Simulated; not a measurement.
# Preparing GaP (F-43m) as a host crystal, part 2 of 2

Aim: the runs on the perfect crystal GaP (F-43m) that a defect calculation needs first.

Plane-wave PAW DFT, r2SCAN; relaxation of the host's cell and atoms; PAW set soft_1 (the session's first sound run).

So far. Step 3 (Dielectric tensors of the host): The electronic dielectric tensor is isotropic, 10.68. The static dielectric tensor is isotropic, 12.72.

## Step 5: Defect free supercell at the zone centre

Level of this step: plane-wave PAW DFT, r2SCAN; single point of the defect-free host, a test of the k-point sampling; PAW set soft_1.

The supercell is run at the zone centre, to see how far that sampling misses the dense mesh.

System of this step: GaP (F-43m). The cell holds 54 atoms: 27 Ga and 27 P. Cell: a = 11.565 Å, b = 11.565 Å, c = 11.565 Å, α = 60.0°, β = 60.0°, γ = 60.0°.

pristine.sampling_gamma/input.yaml reads:

```yaml
crystal:
  lattice:
    - [0.0, 8.1774375, 8.1774375]
    - [8.1774375, 0.0, 8.1774375]
    - [8.1774375, 8.1774375, 0.0]
  atoms:
    - { symbol: Ga, position: [0.0, 0.0, 0.0] }
    - { symbol: P, position: [0.25, 0.25, 0.25] }
    - { symbol: Ga, position: [0.0, 0.0, 0.3333333333] }
    - { symbol: P, position: [0.25, 0.25, 0.5833333333] }
    - { symbol: Ga, position: [0.0, 0.0, 0.6666666667] }
    - { symbol: P, position: [0.25, 0.25, 0.9166666667] }
    - { symbol: Ga, position: [0.0, 0.3333333333, 0.0] }
    - { symbol: P, position: [0.25, 0.5833333333, 0.25] }
    - { symbol: Ga, position: [0.0, 0.3333333333, 0.3333333333] }
    - { symbol: P, position: [0.25, 0.5833333333, 0.5833333333] }
    - { symbol: Ga, position: [0.0, 0.3333333333, 0.6666666667] }
    - { symbol: P, position: [0.25, 0.5833333333, 0.9166666667] }
    - { symbol: Ga, position: [0.0, 0.6666666667, 0.0] }
    - { symbol: P, position: [0.25, 0.9166666667, 0.25] }
    - { symbol: Ga, position: [0.0, 0.6666666667, 0.3333333333] }
    - { symbol: P, position: [0.25, 0.9166666667, 0.5833333333] }
    - { symbol: Ga, position: [0.0, 0.6666666667, 0.6666666667] }
    - { symbol: P, position: [0.25, 0.9166666667, 0.9166666667] }
    - { symbol: Ga, position: [0.3333333333, 0.0, 0.0] }
    - { symbol: P, position: [0.5833333333, 0.25, 0.25] }
    - { symbol: Ga, position: [0.3333333333, 0.0, 0.3333333333] }
    - { symbol: P, position: [0.5833333333, 0.25, 0.5833333333] }
    - { symbol: Ga, position: [0.3333333333, 0.0, 0.6666666667] }
    - { symbol: P, position: [0.5833333333, 0.25, 0.9166666667] }
    - { symbol: Ga, position: [0.3333333333, 0.3333333333, 0.0] }
    - { symbol: P, position: [0.5833333333, 0.5833333333, 0.25] }
    - { symbol: Ga, position: [0.3333333333, 0.3333333333, 0.3333333333] }
    - { symbol: P, position: [0.5833333333, 0.5833333333, 0.5833333333] }
    - { symbol: Ga, position: [0.3333333333, 0.3333333333, 0.6666666667] }
    - { symbol: P, position: [0.5833333333, 0.5833333333, 0.9166666667] }
    - { symbol: Ga, position: [0.3333333333, 0.6666666667, 0.0] }
    - { symbol: P, position: [0.5833333333, 0.9166666667, 0.25] }
    - { symbol: Ga, position: [0.3333333333, 0.6666666667, 0.3333333333] }
    - { symbol: P, position: [0.5833333333, 0.9166666667, 0.5833333333] }
    - { symbol: Ga, position: [0.3333333333, 0.6666666667, 0.6666666667] }
    - { symbol: P, position: [0.5833333333, 0.9166666667, 0.9166666667] }
    - { symbol: Ga, position: [0.6666666667, 0.0, 0.0] }
    - { symbol: P, position: [0.9166666667, 0.25, 0.25] }
    - { symbol: Ga, position: [0.6666666667, 0.0, 0.3333333333] }
    - { symbol: P, position: [0.9166666667, 0.25, 0.5833333333] }
    - { symbol: Ga, position: [0.6666666667, 0.0, 0.6666666667] }
    - { symbol: P, position: [0.9166666667, 0.25, 0.9166666667] }
    - { symbol: Ga, position: [0.6666666667, 0.3333333333, 0.0] }
    - { symbol: P, position: [0.9166666667, 0.5833333333, 0.25] }
    - { symbol: Ga, position: [0.6666666667, 0.3333333333, 0.3333333333] }
    - { symbol: P, position: [0.9166666667, 0.5833333333, 0.5833333333] }
    - { symbol: Ga, position: [0.6666666667, 0.3333333333, 0.6666666667] }
    - { symbol: P, position: [0.9166666667, 0.5833333333, 0.9166666667] }
    - { symbol: Ga, position: [0.6666666667, 0.6666666667, 0.0] }
    - { symbol: P, position: [0.9166666667, 0.9166666667, 0.25] }
    - { symbol: Ga, position: [0.6666666667, 0.6666666667, 0.3333333333] }
    - { symbol: P, position: [0.9166666667, 0.9166666667, 0.5833333333] }
    - { symbol: Ga, position: [0.6666666667, 0.6666666667, 0.6666666667] }
    - { symbol: P, position: [0.9166666667, 0.9166666667, 0.9166666667] }
basis:
  ecutwfc: 500
  xc_grid: 2
hamiltonian:
  xc: r2scan
  pseudopotentials: { kind: paw, paw: { folder: soft_1 } }
kpoints:
  mp_grid: { grid: [1, 1, 1] }
scf:
  occupations: { method: fermi_dirac, width: 0.01 }
  max_iter: 100
  lower_state_search: "off"
checkpoint:
  write: "../pristine.sampling_gamma.run"
  compress: false
  write_wavefunctions: false
  write_every: 100000
```

Run with:

```sh
$ dft run input.yaml --threads 32 --pin off --max-ram 84787MiB --backend cuda --events-out ev --progress --plain --runs-dir out --max-vram 78GiB
```

Numbers of over 12 decimals in the logs are rounded to 6 here.

The log of the run:

```text
[...]
GPU FFT provider: cuFFT
GPU libraries: cuBLAS 13.8.1, cuFFT 12.4.0, cuSOLVER 12.3.2
[...]
Crystal: 54 atoms, lattice volume = 1093.658 Å³
Basis set: ecut = 500 eV, 27725 PW (Γ), exchange–correlation on 180×180×180 points (8 copies of the dense FFT grid, shifted against one another)
Bands: 297, of which v1, the nominal top of the filled ones, is band 243 counted from 1 (242 counted from 0)
Symmetry: 648 space group operations
[...]
k-points: 1
[...]
GPU buffer pool allocated for 729000 grid points (all kernels)
[...]
SCF iter   1: F=-122846.695817 eV  HF=-122850.954156 eV  |Δ(HF+E_count)|=         —  Δρ=5.49e-2  dr2=2.37e1  dr2_τ=5.97e-1  Hψ=1145
[...]
SCF iter   3: F=-122850.164891 eV  HF=-122850.164910 eV  |Δ(HF+E_count)|=   4.66e-1  Δρ=3.63e-3  dr2=2.19e-1  dr2_τ=3.50e-3  Hψ=370
automatic band count: iteration 3 solves 281 bands in place of 297: the levels show a gap, and the empty bands left out lie too high to hold charge; the band table lists the bands solved (type scf.n_extra_bands for more)
SCF iter   4: F=-122850.183958 eV  HF=-122850.188562 eV  |Δ(HF+E_count)|=   2.37e-2  Δρ=1.80e-3  dr2=1.71e-2  dr2_τ=2.61e-4  Hψ=535
[...]
SCF iter   9: F=-122850.189170 eV  HF=-122850.189170 eV  |Δ(HF+E_count)|=   2.06e-7  Δρ=1.17e-6  dr2=2.51e-8  dr2_τ=2.36e-10  Hψ=753
SCF 1 converged in 9 iterations: F = -122850.189170 eV  dr2 = 2.51e-8
[...]
SCF converged after 9 iterations
Free energy (F): -122850.189170 eV
[...]
Internal energy: -122850.189170 eV  (E = F + TS)
E sigma→0 (E₀):  -122850.189170 eV
Fermi energy:    7.954454 eV
[...]
```

Elapsed: 1.5 s, on 1 × NVIDIA GB200 with 32 threads of Arm Neoverse V2, shared host; peak memory 1.2 GiB; 3.1 s of CPU time.

## Step 6: Defect free supercell at the quarter point

The supercell is run at one point off the zone centre, to see how far that sampling misses the dense mesh.

pristine.sampling_quarter/input.yaml, as its differences from pristine.sampling_gamma/input.yaml of step 5:

```diff
@@ -67,3 +67,3 @@
 kpoints:
-  mp_grid: { grid: [1, 1, 1] }
+  mp_grid: { grid: [1, 1, 1], shift: [0.25, 0.25, 0.25] }
 scf:
@@ -73,3 +73,3 @@
 checkpoint:
-  write: "../pristine.sampling_gamma.run"
+  write: "../pristine.sampling_quarter.run"
   compress: false
```

The log of the run:

```text
[...]
GPU FFT provider: cuFFT
GPU libraries: cuBLAS 13.8.1, cuFFT 12.4.0, cuSOLVER 12.3.2
[...]
Crystal: 54 atoms, lattice volume = 1093.658 Å³
Basis set: ecut = 500 eV, 27725 PW (Γ), exchange–correlation on 180×180×180 points (8 copies of the dense FFT grid, shifted against one another)
Bands: 297, of which v1, the nominal top of the filled ones, is band 243 counted from 1 (242 counted from 0)
Symmetry: 162 space group operations
k-points: 1
[...]
GPU buffer pool allocated for 729000 grid points (all kernels)
[...]
SCF iter   1: F=-122854.427003 eV  HF=-122857.483198 eV  |Δ(HF+E_count)|=         —  Δρ=5.22e-2  dr2=2.05e1  dr2_τ=5.16e-1  Hψ=1156
[...]
SCF iter   9: F=-122857.216440 eV  HF=-122857.216440 eV  |Δ(HF+E_count)|=   1.77e-7  Δρ=8.58e-7  dr2=1.29e-8  dr2_τ=1.05e-10  Hψ=910
SCF 1 converged in 9 iterations: F = -122857.216440 eV  dr2 = 1.29e-8
[...]
SCF converged after 9 iterations
Free energy (F): -122857.216440 eV
[...]
Internal energy: -122857.216440 eV  (E = F + TS)
E sigma→0 (E₀):  -122857.216440 eV
Fermi energy:    7.909686 eV
[...]
```

The job ended after 1.7 s (1 × NVIDIA GB200 with 32 threads; peak memory 1.4 GiB; 3.2 s of CPU time).

## Step 7: Outcome

| Item | Value |
| --- | --- |
| primitive cell vectors, lengths | 3.855, 3.855, 3.855 Å |
| electronic dielectric constant | 10.68 |
| static dielectric constant | 12.72 |
| gap on the k-mesh of the response run (PBEsol) | 1.52 eV |
| energy an atom at the zone centre alone less that on the dense mesh | 0.242 eV |
| energy an atom at one point at (¼, ¼, ¼) less that on the dense mesh | 0.112 eV |

**Reading.** The k-mesh can miss the band edges, so this gap is an upper bound at this level. All at zero temperature.

[Logs are printed without paths, hosts, clocks, repeated set-up lines and the standing remarks that a program may print on its own settings, such as how far it seeks lower states.]

[Hosts, paths, dates, database ids (printed as entryN), source tags and the programs' standing remarks are cut or masked in the printed files.]

[Runs of the host that timed out are not shown.]

[For some hosts the program warned that the k-mesh of the response run may be too coarse for force constants and the static dielectric constant; such warnings are not always shown.]

[The program warned that the k-mesh of a response run behind this text may be too coarse: force constants, and the static dielectric constant and all else formed from them, are not shown converged.]
